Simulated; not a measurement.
## GdSi2Ni2: parallel and opposed starts

Does GdSi2Ni2 prefer parallel or opposed moments?

Calculated with an electronic-structure code; PBEsol with U = 6 eV on Gd f; plane-wave spin-polarised DFT, collinear, default PAW files, self-consistent single point.

### 1. The starting structure

The structure is tetragonal, space group I4/mmm (No. 139). Conventional cell: a = 3.969 Å, b = 3.969 Å, c = 9.531 Å, α = 90.00°, β = 90.00°, γ = 90.00°. Gd has 10 Si at 3.06 to 3.54 Å and 8 Ni at 3.10 Å nearest. Nearest to Si lie 4 Ni at 2.30 Å and 1 Si at 2.45 Å and 5 Gd at 3.06 to 3.54 Å. Nearest to Ni lie 4 Si at 2.30 Å and 4 Ni at 2.81 Å and 4 Gd at 3.10 Å. Farther neighbours are not listed.

### 2. Start 1: ferro +++

The density is converged from the given moments; the state reached depends on that start.

All moments start parallel, the simplest order.

The input, input.yaml:

```yaml
crystal:
  lattice:
    - [-1.98451764, 1.98451764, 4.7653204]
    - [1.98451764, -1.98451764, 4.7653204]
    - [1.98451764, 1.98451764, -4.7653204]
  atoms:
    - { symbol: Gd, position: [0.0, 0.0, 0.0], spin: 7.0 }
    - { symbol: Si, position: [0.62875996, 0.62875996, 0.0] }
    - { symbol: Si, position: [0.37124004, 0.37124004, 0.0] }
    - { symbol: Ni, position: [0.25, 0.75, 0.5], spin: 1.0 }
    - { symbol: Ni, position: [0.75, 0.25, 0.5], spin: 1.0 }
magnetization:
  spin_polarized: true
kpoints:
  mp_grid: { grid: [16, 16, 16] }
hamiltonian:
  xc: pbesol
  hubbard:
    sites: [{ species: Gd, l: f, u_eff: 6.0 }]
    projectors: ortho-atomic
scf:
  occupations: { method: fermi_dirac, width: 0.1 }
  lower_state_search: "off"
checkpoint:
  write: ground.run
  compress: false
  write_wavefunctions: false
  write_every: 100000
output:
  write_density: true
  write_potential: true
  elf: true
  volumetric_format: npy
```

Started as:

```sh
$ dft run input.yaml --threads 4 --pin off --max-ram 15360MiB --backend cpu --events-out ev --progress --plain --runs-dir out
```

Numbers of over 12 decimals in the logs are rounded to 6 here.

Log:

```text
Engine: dft, aarch64-unknown-linux-gnu
Pseudopotentials: kind: paw
Pseudopotential: Gd, paw, valence charge 18, recommended cutoff 420 eV (normal), Gd.paw
Pseudopotential: Si, paw, valence charge 4, recommended cutoff 420 eV (normal), Si.paw
Pseudopotential: Ni, paw, valence charge 18, recommended cutoff 420 eV (normal), Ni.paw
Functional definition: PBEsol
  exchange = pbesol_x
  correlation = pbesol_c
Crystal: 5 atoms, lattice volume = 75.069 Å³
Basis set: ecut = 420 eV, 1459 PW (Γ)
Bands: 43, of which v1, the nominal top of the filled ones, is band 31 counted from 1 (30 counted from 0)
Symmetry: 16 space group operations
Space group: I4/mmm (ITA 139), of the structure as read, at distance tolerance 4.2e-5 Å
Magnetic group: BNS 139.531 (UNI 1191), of the structure as read, at distance tolerance 4.2e-5 Å
k-points: 349 of 4096
Non-local potential: Gd, projectors of the file, l = 0: 3, l = 1: 2, l = 2: 2, l = 3: 3
Non-local potential: Si, projectors of the file, l = 0: 2, l = 1: 2, l = 2: 2
Non-local potential: Ni, projectors of the file, l = 0: 3, l = 1: 2, l = 2: 3, l = 3: 1
PAW form: soft (Blöchl's): semilocal exchange-correlation on the pseudo side does not see the compensation charge
PAW frozen core: Gd, regenerated for the run's functional, and the local potential with it (the file was generated under x = pbe(κ = 0.804, μ = 0.219515), c = pbe(β = 0.066725))
PAW frozen core: Si, regenerated for the run's functional, and the local potential with it (the file was generated under x = pbe(κ = 0.804, μ = 0.219515), c = pbe(β = 0.066725))
PAW frozen core: Ni, regenerated for the run's functional, and the local potential with it (the file was generated under x = pbe(κ = 0.804, μ = 0.219515), c = pbe(β = 0.066725))
PAW one-centre angular grid: Gd, 590 points (default); XC on 64 Gauss nodes
PAW one-centre angular grid: Si, 110 points (default); XC on 64 Gauss nodes
PAW one-centre angular grid: Ni, 590 points (default); XC on 64 Gauss nodes
Initial density: superposition of atomic densities (chi_scale 0.1, normalization cell, long waves kept (reshape's long-wave potential 0.00 eV rms))
Starting moments: Σ|m| = 9 μB on 3 of 5 sites
Initial wavefunctions: pseudopotential atomic-orbital guess
Functional: x = pbesol(κ = 0.804, μ = 0.123457), c = pbesol(β = 0.046)
SCF iter   1: F=—  HF=-22082.774013 eV  |F-HF|=—  |Δ(HF+E_count)|=         —  Δρ=1.98e-1 (↑1.80e-1 ↓1.98e-1)  dr2=7.19e0  dr2_m=2.22e1  M=8.544 μB ∫|m|=8.695 μB  β_m=0.30  ethr=3.10e-3  ⟨swp⟩=6.4  Hψ=113796  notcnv=0
preconditioner: auto → Kerker (q_TF=auto, 2.643 Å⁻¹)  [metal: Δε(μ)=0.003 eV  Ē_g=9.718 eV  σ=0.100 eV  W_gap=0.01  n_scr=32 (ndim 8)  ℏωp=28.4 eV  f_vac=0.000  D(μ)=3.06/eV (n_scr^D=32)]
spin=Collinear: Kerker preconditioning applied to the charge; magnetization (m = ρ↑ − ρ↓) channel mixes plain (no charge-response kernel on spin).
SCF iter   2: F=—  HF=-22083.751628 eV  |F-HF|=—  |Δ(HF+E_count)|=   9.78e-1  Δρ=1.60e-1 (↑1.19e-1 ↓1.60e-1)  dr2=3.61e0  dr2_m=1.26e1  M=7.909 μB ∫|m|=8.012 μB  β_m=0.30  ethr=3.10e-3  ⟨swp⟩=2.9  Hψ=65951  notcnv=0  defer=1758
SCF iter   3: F=—  HF=-22084.325483 eV  |F-HF|=—  |Δ(HF+E_count)|=   5.74e-1  Δρ=1.04e-1 (↑8.82e-2 ↓1.04e-1)  dr2=3.24e-1  dr2_m=6.31e0  M=7.903 μB ∫|m|=8.020 μB  β_m=0.30  ethr=3.10e-3  ⟨swp⟩=2.2  Hψ=48241  notcnv=0  defer=1953
SCF iter   4: F=—  HF=-22084.796960 eV  |F-HF|=—  |Δ(HF+E_count)|=   4.71e-1  Δρ=7.34e-2 (↑6.95e-2 ↓7.34e-2)  dr2=6.41e-2  dr2_m=3.50e0  M=7.793 μB ∫|m|=7.909 μB  β_m=0.30  ethr=5.23e-4  ⟨swp⟩=2.3  Hψ=52716  notcnv=0  defer=1930
SCF iter   5: F=—  HF=-22084.999933 eV  |F-HF|=—  |Δ(HF+E_count)|=   2.03e-1  Δρ=5.35e-2 (↑5.31e-2 ↓5.35e-2)  dr2=4.84e-2  dr2_m=1.95e0  M=7.694 μB ∫|m|=7.806 μB  β_m=0.30  ethr=1.03e-4  ⟨swp⟩=2.5  Hψ=51100  notcnv=0  defer=1930
SCF iter   6: F=—  HF=-22085.125765 eV  |F-HF|=—  |Δ(HF+E_count)|=   1.26e-1  Δρ=3.99e-2 (↑3.99e-2 ↓3.61e-2)  dr2=5.18e-2  dr2_m=9.80e-1  M=7.655 μB ∫|m|=7.767 μB  β_m=0.30  ethr=7.81e-5  ⟨swp⟩=2.5  Hψ=52375  notcnv=0  defer=1930
SCF iter   7: F=—  HF=-22085.186811 eV  |F-HF|=—  |Δ(HF+E_count)|=   6.10e-2  Δρ=2.93e-2 (↑2.93e-2 ↓2.66e-2)  dr2=1.48e-2  dr2_m=5.35e-1  M=7.585 μB ∫|m|=7.693 μB  β_m=0.30  ethr=7.81e-5  ⟨swp⟩=2.1  Hψ=41427  notcnv=0  defer=1840
Mixer restart at iter 7: flushing history
spin-set hold released at iteration 7 (site moments contracting): the magnetisation degrees of freedom join the quasi-Newton model from the next iteration; the mixer history was flushed
SCF iter   8: F=—  HF=-22085.220780 eV  |F-HF|=—  |Δ(HF+E_count)|=   3.40e-2  Δρ=2.10e-2 (↑2.10e-2 ↓2.06e-2)  dr2=3.82e-4  dr2_m=2.97e-1  M=7.525 μB ∫|m|=7.628 μB  β_m=0.65  ethr=2.39e-5  ⟨swp⟩=1.5  Hψ=39462  notcnv=0  defer=1817
SCF iter   9: F=—  HF=-22085.317088 eV  |F-HF|=—  |Δ(HF+E_count)|=   9.63e-2  Δρ=1.80e-2 (↑1.80e-2 ↓1.23e-2)  dr2=4.83e-1  dr2_m=5.86e-3  M=7.362 μB ∫|m|=7.452 μB  β_m=0.48  ethr=6.16e-7  ⟨swp⟩=4.1  Hψ=90095  notcnv=0  defer=1807
SCF iter  10: F=—  HF=-22085.267491 eV  |F-HF|=—  |Δ(HF+E_count)|=   4.96e-2  Δρ=6.33e-3 (↑2.00e-3 ↓6.33e-3)  dr2=1.22e-2  dr2_m=1.15e-2  M=7.328 μB ∫|m|=7.414 μB  β_m=0.74  ethr=6.16e-7  ⟨swp⟩=4.0  Hψ=87938  notcnv=0  defer=1795
SCF iter  11: F=—  HF=-22085.269029 eV  |F-HF|=—  |Δ(HF+E_count)|=   1.54e-3  Δρ=2.27e-3 (↑1.21e-3 ↓2.27e-3)  dr2=7.57e-4  dr2_m=2.04e-3  M=7.275 μB ∫|m|=7.352 μB  β_m=0.87  ethr=6.16e-7  ⟨swp⟩=2.5  Hψ=55057  notcnv=0  defer=1705
SCF iter  12: F=—  HF=-22085.269621 eV  |F-HF|=—  |Δ(HF+E_count)|=   5.93e-4  Δρ=7.84e-4 (↑7.84e-4 ↓9.86e-5)  dr2=3.55e-4  dr2_m=9.81e-5  M=7.237 μB ∫|m|=7.309 μB  β_m=0.69  ethr=6.16e-7  ⟨swp⟩=2.5  Hψ=53423  notcnv=0  defer=1705
SCF iter  13: F=—  HF=-22085.269314 eV  |F-HF|=—  |Δ(HF+E_count)|=   3.07e-4  Δρ=3.50e-4 (↑3.50e-4 ↓2.84e-4)  dr2=2.26e-4  dr2_m=2.23e-6  M=7.231 μB ∫|m|=7.303 μB  β_m=0.84  ethr=5.73e-7  ⟨swp⟩=2.0  Hψ=47908  notcnv=0  defer=1705
SCF iter  14: F=—  HF=-22085.269299 eV  |F-HF|=—  |Δ(HF+E_count)|=   1.52e-5  Δρ=3.29e-5 (↑2.86e-5 ↓3.29e-5)  dr2=2.17e-7  dr2_m=6.00e-7  M=7.230 μB ∫|m|=7.302 μB  β_m=0.79  ethr=3.64e-7  ⟨swp⟩=1.6  Hψ=32961  notcnv=0  defer=1707
SCF iter  15: F=—  HF=-22085.269296 eV  |F-HF|=—  |Δ(HF+E_count)|=   3.16e-6  Δρ=1.80e-5 (↑1.73e-5 ↓1.80e-5)  dr2=6.14e-7  dr2_m=1.47e-8  M=7.231 μB ∫|m|=7.303 μB  β_m=0.89  ethr=1.61e-10  ⟨swp⟩=10.2  Hψ=120578  notcnv=0
SCF iter  16: F=-22085.269296 eV  HF=-22085.269296 eV  |F-HF|=2.45e-9  |Δ(HF+E_count)|=   1.57e-8  Δρ=2.96e-6 (↑2.96e-6 ↓1.73e-6)  dr2=6.58e-9  dr2_m=2.36e-9  M=7.231 μB ∫|m|=7.303 μB  ethr=1.61e-10  ⟨swp⟩=1.5  Hψ=77208  notcnv=0
SCF 1 converged in 16 iterations: F = -22085.269296 eV  dr2 = 6.58e-9
  greatest PAW one-centre occupation: 1.001 electrons in one spin orbital (limit 2), on the Ni atom at site 4 (counted from 0), in its partial waves of l = 1
SCF converged after 16 iterations
Magnetization: 7.2311 μB (34.6156 up, 27.3844 down)
Absolute magnetization: 7.3029 μB (∫|ρ↑−ρ↓|, with the PAW one-centre terms)
Spin contamination: 0.0868 ħ² per cell (⟨S²⟩ above its minimum at these occupations)
Per-site moments (μB) at R_I (Å): [(7.069618, 1.263527), (-0.00896383, 0.947267), (-0.00896383, 0.947267), (0.028482, 0.947267), (0.028482, 0.947267)]
Free energy (F): -22085.269296 eV
Harris-Foulkes:  -22085.269296 eV  (|F-HF|=2.45e-9)
Internal energy: -22085.165099 eV  (E = F + TS)
E sigma→0 (E₀):  -22085.217198 eV
Entropy (-TS):   -0.104196 eV (-20.839 meV/atom)
Fermi energy:    14.448027 eV
--- Per-component energies (eV) ---
  E_band       = -644.606362
  E_kinetic    = 1062.799513
  E_local      = -11041.828904  (includes V_loc(G=0)·N_el)
  E_nonlocal   = 1610.250173
  E_hartree    = 4738.038402
  E_xc         = -516.499470
  E_vxc        = -573.267458  (∫ρ·V_xc dr)
  E_hubbard    = 0.107025  (on-site DFT+U / exact-exchange correction)
  E_vhub       = -20.849046  (the Hubbard potential's part of the band-sum identity)
  E_paw        = -10533.648488  (= ΣΔE_a)
  E_vpaw       = -1157.792083  (= ΣTr[D̂ρ^β])
  E_aug_tail   = 0.000996  (compensation charges beyond the density's cutoff)
  E_ewald      = -7405.503217
  E_core_change = 1.118870  (= ΣΔE_core)
  E_smearing   = -0.104196  (= −TS)
  E_closure    = 0.000000  (closes the sum)
  Σ components = -22085.269296   (vs F -22085.269296, Δ=0.00e0)
--- Band table (eV; the first three rows and the last of 698) ---
  k-point 0 ↑: bands = [... 27 lower, 12.0991, 12.6731, 12.8901, 12.9702, 13.0397, 13.0397, 13.5673, 13.6198, ... 8 higher]
  k-point 1 ↑: bands = [... 27 lower, 12.3397, 12.6278, 12.8928, 12.9378, 12.9433, 13.0304, 13.6023, 13.6861, ... 8 higher]
  k-point 2 ↑: bands = [... 27 lower, 12.5773, 12.6181, 12.8304, 12.8521, 12.8805, 13.0191, 13.5636, 13.8257, ... 8 higher]
  k-point 348 ↓: bands = [... 27 lower, 14.9990, 17.7028, 17.7305, 17.7305, 17.8153, 17.8758, 17.8849, 17.8849, ... 8 higher]
Occupation matrices written to <dir>
```

The job ended after 62 s (4 threads of Arm Neoverse V2, shared host; peak memory 1.9 GiB).

Site moment by atom:

```csv
atom,site moment (μB)
Gd1,7.07
Si2,-0.01
Si3,-0.01
Ni4,0.03
Ni5,0.03
```

The run ends ferromagnetic, with moments up to 7.07 μB; some typed moments fell under 0.15 μB.

Spin density in the ac plane of the conventional cell at fractional y = 0.000, with atoms of Gd and Si and Ni within 0.2 Å of it.

Ten even steps from '_' (0 e/Å³) to '@' (13 e/Å³), each cell a mean:
```
##==..__________________::++
..__________________________
____________________________
____________________________
____________________________
____________________________
____________________________
____________________________
____________________________
____________________________
____________________________
____________________________
____________________________
____________________________
____________________________
____________________________
____________________________
____________________________
____________________________
____________________________
____________________________
____________________________
--..______________________::
@@++..__________________::##
```
Columns run along a (4.0 Å), rows up along c (9.5 Å), edges of the conventional cell, whose origin can differ from the input's. Atoms in or near the plane, at fractional coordinates: Gd at (0.00, 0.00), Si at (0.00, 0.63), Si at (0.00, 0.37), Ni at (0.50, 0.25), Ni at (0.50, 0.75).

Valence density in the ac plane of the conventional cell at fractional y = 0.000, with atoms of Gd and Si and Ni within 0.2 Å of it. It is the smooth field of the valence electrons, not physical close to the nuclei.

Values in e/Å³, 24 rows by 14 columns, each cell a mean:
```
11  8  4  1  0  0  0  0  0  0  0  2  5  9
 4  3  1  0  0  0  0  0  0  0  0  1  2  3
 1  0  0  0  0  0  0  0  0  0  0  0  0  1
 0  0  0  0  0  0  1  1  1  0  0  0  0  0
 0  0  0  0  1  2  6  9  4  1  0  0  0  0
 0  0  0  0  1  8 30 44 19  4  1  0  0  0
 0  0  0  0  1  5 20 29 13  3  1  0  0  0
 0  0  0  0  1  1  2  3  2  1  0  0  0  0
 0  0  0  0  0  0  0  0  0  0  0  0  0  0
 0  0  0  0  0  0  0  0  0  0  0  0  0  0
 0  0  0  0  0  0  0  0  0  0  0  0  0  0
 0  0  0  0  0  0  0  0  0  0  0  0  0  0
 0  0  0  0  0  0  0  0  0  0  0  0  0  0
 0  0  0  0  0  0  0  0  0  0  0  0  0  0
 0  0  0  0  0  0  0  0  0  0  0  0  0  0
 0  0  0  0  0  0  1  1  1  0  0  0  0  0
 0  0  0  0  1  2  6  9  4  1  1  0  0  0
 0  0  0  0  1  8 30 44 19  4  1  0  0  0
 0  0  0  0  1  5 20 29 13  3  1  0  0  0
 0  0  0  0  0  1  2  3  2  1  0  0  0  0
 0  0  0  0  0  0  0  0  0  0  0  0  0  0
 1  1  1  0  0  0  0  0  0  0  0  0  1  1
 7  5  2  1  0  0  0  0  0  0  0  1  3  6
12  9  4  1  0  0  0  0  0  0  1  2  6 11
```
Columns run along a (4.0 Å), rows up along c (9.5 Å), edges of the conventional cell, whose origin can differ from the input's. Atoms in or near the plane, at fractional coordinates: Gd at (0.00, 0.00), Si at (0.00, 0.63), Si at (0.00, 0.37), Ni at (0.50, 0.25), Ni at (0.50, 0.75).

ELF in the ac plane of the conventional cell at fractional y = 0.000, with atoms of Gd and Si and Ni within 0.2 Å of it. It is the smooth field of the valence electrons, not physical close to the nuclei.

Ten even steps from '_' (0.09) to '@' (0.81), each cell a mean:
```
**@@@@**..__....____--%%@@%%
@@%%**::__..::--::__..==##@@
----..__..::::::::::____::--
______..................____
....::....::----::......::..
====--....--**##==::..::====
++****--::--++**==::::++**++
::==##**--::::::::::++##**--
----**%%**--::::::==####==::
----**%%##++----==**####==--
########++==::::--==**######
@@@@%%**==::......--++##%%@@
@@%%%%**==--....::--++##%%@@
++++####**==------++####**++
--::++%%##==------++%%##==::
----**%%++::....::--**%%++::
--++##++::::----::::--****==
++++++::..--**##==::..--++++
------....::++**==::..::----
____........::::::........__
______....::::..::::..______
**++--..__::----::..__::==**
@@@@%%==____..::..__..**@@@@
--%%@@##..____..____--%%@@**
```
Columns run along a (4.0 Å), rows up along c (9.5 Å), edges of the conventional cell, whose origin can differ from the input's. Atoms in or near the plane, at fractional coordinates: Gd at (0.00, 0.00), Si at (0.00, 0.63), Si at (0.00, 0.37), Ni at (0.50, 0.25), Ni at (0.50, 0.75).

### 3. Start 2: ferri ++−

Opposed moments come next; the k mesh has the same density, so that energies compare.

input.yaml, as its differences from that of step 2:

```diff
@@ -10,3 +10,3 @@
     - { symbol: Ni, position: [0.25, 0.75, 0.5], spin: 1.0 }
-    - { symbol: Ni, position: [0.75, 0.25, 0.5], spin: 1.0 }
+    - { symbol: Ni, position: [0.75, 0.25, 0.5], spin: -1.0 }
 magnetization:
@@ -28,6 +28 @@
   write_every: 100000
-output:
-  write_density: true
-  write_potential: true
-  elf: true
-  volumetric_format: npy
```

Log:

```text
[...]
Crystal: 5 atoms, lattice volume = 75.069 Å³
Basis set: ecut = 420 eV, 1459 PW (Γ)
Bands: 43, of which v1, the nominal top of the filled ones, is band 31 counted from 1 (30 counted from 0)
Symmetry: 8 space group operations
[...]
k-points: 349 of 4096 (time reversal used)
[...]
Starting moments: Σ|m| = 9 μB on 3 of 5 sites
[...]
SCF iter   1: F=—  HF=-22082.707869 eV  |F-HF|=—  |Δ(HF+E_count)|=         —  Δρ=2.07e-1 (↑1.73e-1 ↓2.07e-1)  dr2=6.48e0  dr2_m=2.27e1  M=7.537 μB ∫|m|=8.365 μB  β_m=0.30  ethr=3.10e-3  ⟨swp⟩=6.2  Hψ=113949  notcnv=0  defer=22
[...]
SCF iter  17: F=-22085.269296 eV  HF=-22085.269296 eV  |F-HF|=2.63e-9  |Δ(HF+E_count)|=   1.23e-8  Δρ=1.27e-6 (↑1.27e-6 ↓1.15e-6)  dr2=2.87e-9  dr2_m=3.27e-10  M=7.231 μB ∫|m|=7.303 μB  ethr=4.66e-11  ⟨swp⟩=1.6  Hψ=77293  notcnv=0
SCF 1 converged in 17 iterations: F = -22085.269296 eV  dr2 = 2.87e-9
[...]
SCF converged after 17 iterations
an eigenvalue changed by more than its tolerance at an iteration that met the thresholds in force, so the SCF went on 1 time: the last check found none over its tolerance
Magnetization: 7.2311 μB (34.6156 up, 27.3844 down)
Absolute magnetization: 7.3029 μB (∫|ρ↑−ρ↓|, with the PAW one-centre terms)
[...]
Per-site moments (μB) at R_I (Å): [(7.069622, 1.263527), (-0.00896583, 0.947267), (-0.00896583, 0.947267), (0.028467, 0.947267), (0.028460, 0.947267)]
Free energy (F): -22085.269296 eV
[...]
Internal energy: -22085.165099 eV  (E = F + TS)
E sigma→0 (E₀):  -22085.217198 eV
Entropy (-TS):   -0.104197 eV (-20.839 meV/atom)
Fermi energy:    14.448031 eV
[...]
Occupation matrices written to <dir>
```

Run time: 1.9 min. Hardware: 4 threads; peak memory 2 GiB.

Site moment by atom:

```csv
atom,site moment (μB)
Gd1,7.07
Si2,-0.01
Si3,-0.01
Ni4,0.03
Ni5,0.03
```

The run ends ferromagnetic, with moments up to 7.07 μB; some typed moments fell under 0.15 μB.

(Continued in part 2 of 2.)

[Logs and program files are shortened in this print: banners, set-up blocks, solver, clock and traceback lines can be left out without a mark of their own.]

[Logs are printed without paths, hosts, clocks, repeated set-up lines and the standing remarks that a program may print on its own settings, such as how far it seeks lower states.]

[Hosts, paths, dates, database ids (printed as entryN), source tags and the programs' standing remarks are cut or masked in the printed files.]

[Where a cell is said to come from a database of computed structures, the database is the Materials Project.]
